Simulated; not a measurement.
**Preparing CaWO4 (I4_1/a) as a host crystal**

Aim: the runs on the perfect crystal CaWO4 (I4_1/a) that a defect calculation needs first.

Method: plane-wave PAW DFT, PBEsol; single point of the host's primitive cell on a dense mesh, in the first sound run; inputs show where later runs differ.

Most raw output is cut from this account.

**1. The structure**

Symmetry: I4_1/a, No. 88, tetragonal system. The conventional cell has a = 5.223 Å, b = 5.223 Å, c = 11.255 Å, α = 90.00°, β = 90.00°, γ = 90.00°. Nearest to Ca lie 8 O at 2.42 to 2.45 Å. Nearest to W lie 4 O at 1.79 Å. Nearest to O lie 1 W at 1.79 Å and 2 Ca at 2.42 to 2.45 Å. Farther neighbours and most contacts between anions are not listed.

**2. Primitive cell on a dense mesh**

A dense mesh gives the host's converged energy, against which the supercell's sampling is tested.

Input file dense/input.yaml:

```yaml
crystal:
  lattice:
    - [-2.611520642, 2.611520642, 5.6274002673]
    - [2.611520642, -2.611520642, 5.6274002673]
    - [2.611520642, 2.611520642, -5.6274002673]
  atoms:
    - { symbol: Ca, position: [0.25, 0.75, 0.5] }
    - { symbol: Ca, position: [0.5, 0.5, 0.0] }
    - { symbol: W, position: [0.75, 0.25, 0.5] }
    - { symbol: W, position: [0.0, 0.0, 0.0] }
    - { symbol: O, position: [0.1547145591, 0.7573044927, 0.0859641972] }
    - { symbol: O, position: [0.6713402955, 0.0687503619, 0.9140358028] }
    - { symbol: O, position: [0.5952854409, 0.4926955073, 0.4140358028] }
    - { symbol: O, position: [0.0786597045, 0.1812496381, 0.5859641972] }
    - { symbol: O, position: [0.5073044927, 0.9213402955, 0.1025899336] }
    - { symbol: O, position: [0.8187503619, 0.4047145591, 0.8974100664] }
    - { symbol: O, position: [0.2426955073, 0.3286597045, 0.3974100664] }
    - { symbol: O, position: [0.9312496381, 0.8452854409, 0.6025899336] }
basis:
  ecutwfc: 420
  xc_grid: 2
hamiltonian:
  xc: pbesol
kpoints:
  mp_grid: { grid: [8, 8, 8] }
scf:
  occupations: { method: fermi_dirac, width: 0.01 }
  max_iter: 80
```

The run is started by

```bash
$ dft run input.yaml --threads 4 --pin off --max-ram 7536MiB --backend cpu --events-out ev --progress --plain --runs-dir out
```

It took 5.3 s on 4 threads of Intel Xeon Platinum 8488C (Sapphire Rapids), shared host; peak memory 0.91 GiB; 20 s of CPU time.

**3. Self-consistent run**

This step: plane-wave PAW DFT, PBEsol; single point of the defect-free supercell, a test of its k-points.

System of this step: CaWO4 (I4_1/a). The cell holds 48 atoms: 8 Ca, 8 W and 32 O. Its edges and angles: a = 7.386 Å, b = 7.386 Å, c = 11.255 Å, α = 90.0°, β = 90.0°, γ = 90.0°.

Input file pristine.sampling/input.yaml:

```yaml
crystal:
  lattice:
    - [5.223041284, 5.223041284, 0.0]
    - [-5.223041284, 5.223041284, 0.0]
    - [0.0, 0.0, 11.2548005346]
  atoms:
    - { symbol: Ca, position: [0.25, 0.25, 0.75] }
    - { symbol: Ca, position: [0.25, 0.75, 0.25] }
    - { symbol: Ca, position: [0.75, 0.25, 0.25] }
    - { symbol: Ca, position: [0.75, 0.75, 0.75] }
    - { symbol: Ca, position: [0.0, 0.0, 0.5] }
    - { symbol: Ca, position: [0.0, 0.5, 0.0] }
    - { symbol: Ca, position: [0.5, 0.0, 0.0] }
    - { symbol: Ca, position: [0.5, 0.5, 0.5] }
[... 36 atom lines left out ...]
    - { symbol: O, position: [0.3012949668, 0.0429820986, 0.5869725727] }
    - { symbol: O, position: [0.3012949668, 0.5429820986, 0.0869725727] }
    - { symbol: O, position: [0.8012949668, 0.0429820986, 0.0869725727] }
    - { symbol: O, position: [0.8012949668, 0.5429820986, 0.5869725727] }
basis:
  ecutwfc: 420
  xc_grid: 2
hamiltonian:
  xc: pbesol
kpoints:
  mp_grid: { grid: [1, 1, 1] }
scf:
  occupations: { method: fermi_dirac, width: 0.01 }
  max_iter: 80
```

The job ended after 1.9 s (4 threads; peak memory 0.81 GiB).

This step gave:

| Property | Result |
| --- | --- |
| energy over dense mesh | 0.01535 eV/atom |

**4. Defect free supercell relaxed from its symmetric sites**

This cell, the one that will hold the defects, is built from the relaxed host. Its coarser k-points can move the atoms a little, so it is relaxed from the symmetric sites, as the reference for the test of stability.

This step: plane-wave PAW DFT, PBEsol; relaxation of the defect-free supercell from its symmetric sites.

pristine.symmetric/input.yaml, as its differences from pristine.sampling/input.yaml of step 3:

```diff
@@ -64 +64,12 @@
   max_iter: 80
+output:
+  forces: true
+relax:
+  f_tol: 0.01
+  max_steps: 60
+  escape_saddle: false
+checkpoint:
+  write: "../pristine.symmetric.run"
+  compress: false
+  write_wavefunctions: false
+  write_every: 100000
```

Run time: 4.6 s. Hardware: 4 threads; peak memory 0.84 GiB.

Step by step:

```csv
step,energy less that of the first step (eV),largest force component (eV/Å)
1,0.0000,0.0280
2,-0.0030,0.0267
3,-0.0039,0.0046
```

The run keeps the 32 symmetry operations that it works with, so distortions that break them were not tested.

First to last step the energy falls by 0.004 eV; the largest move, 0.009 Å, is that of O36 and 31 other atoms alike.

**5. Defect free supercell relaxed from displaced atoms**

This step: plane-wave PAW DFT, PBEsol; relaxation of the defect-free supercell from random displacements, a test of the host's stability.

pristine.rattled/input.yaml, as its differences from pristine.symmetric/input.yaml of step 4:

```diff
@@ -68,6 +68,6 @@
   f_tol: 0.01
-  max_steps: 60
-  escape_saddle: false
+  max_steps: 120
+  random_displacement: { amplitude: 0.08, seed: 57 }
 checkpoint:
-  write: "../pristine.symmetric.run"
+  write: "../pristine.rattled.run"
   compress: false
```

Run time: 10 s. Hardware: 4 threads; peak memory 0.84 GiB; 36 s of CPU time.

Step by step:

```csv
step,energy less that of the first step (eV),largest force component (eV/Å)
1,0.0000,7.3043
2,-2.4311,1.5924
3,-3.1201,0.0625
4,-3.1201,0.0622
5,-3.1252,0.0071
6,-3.1252,0.0071
```

The atoms that moved most (Å, from the sites as typed, ahead of the random displacement, the mean shift of all atoms taken out):

```csv
atom,dx,dy,dz,length
O17,0.010,0.005,-0.001,0.011
O42,0.004,-0.010,-0.001,0.011
O45,-0.005,0.009,-0.001,0.011
O36,-0.006,0.009,0.001,0.011
O25,-0.010,-0.005,0.000,0.011
O43,0.004,-0.010,0.000,0.011
O28,-0.010,-0.004,0.001,0.011
O23,-0.010,-0.003,0.001,0.010
```

The relaxation ends 65 meV an atom lower than the displaced start, with a largest force component of 0.0071 eV/Å.

**6. Outcome**

```
supercell relaxed in its symmetry less the displaced and relaxed one : 0.000 eV
energy an atom at the zone centre alone less that on the dense mesh  : 0.015 eV
```

**Reading.** Step 5: The energy fell by 3.125 eV from the randomly displaced start; against the sites as typed, O17 ends farthest off, by 0.01 Å, once the mean shift is taken out. The displaced cell ends within 0.01 eV of the symmetric one relaxed in its symmetry, so no lower structure shows in this supercell. All at zero temperature.

[Logs are printed without paths, hosts, clocks, repeated set-up lines and the standing remarks that a program may print on its own settings, such as how far it seeks lower states.]

[Hosts, paths, dates, database ids (printed as entryN), source tags and the programs' standing remarks are cut or masked in the printed files.]

[Runs of the host that timed out are not shown.]

[For some hosts the program warned that the k-mesh of the response run may be too coarse for force constants and the static dielectric constant; such warnings are not always shown.]
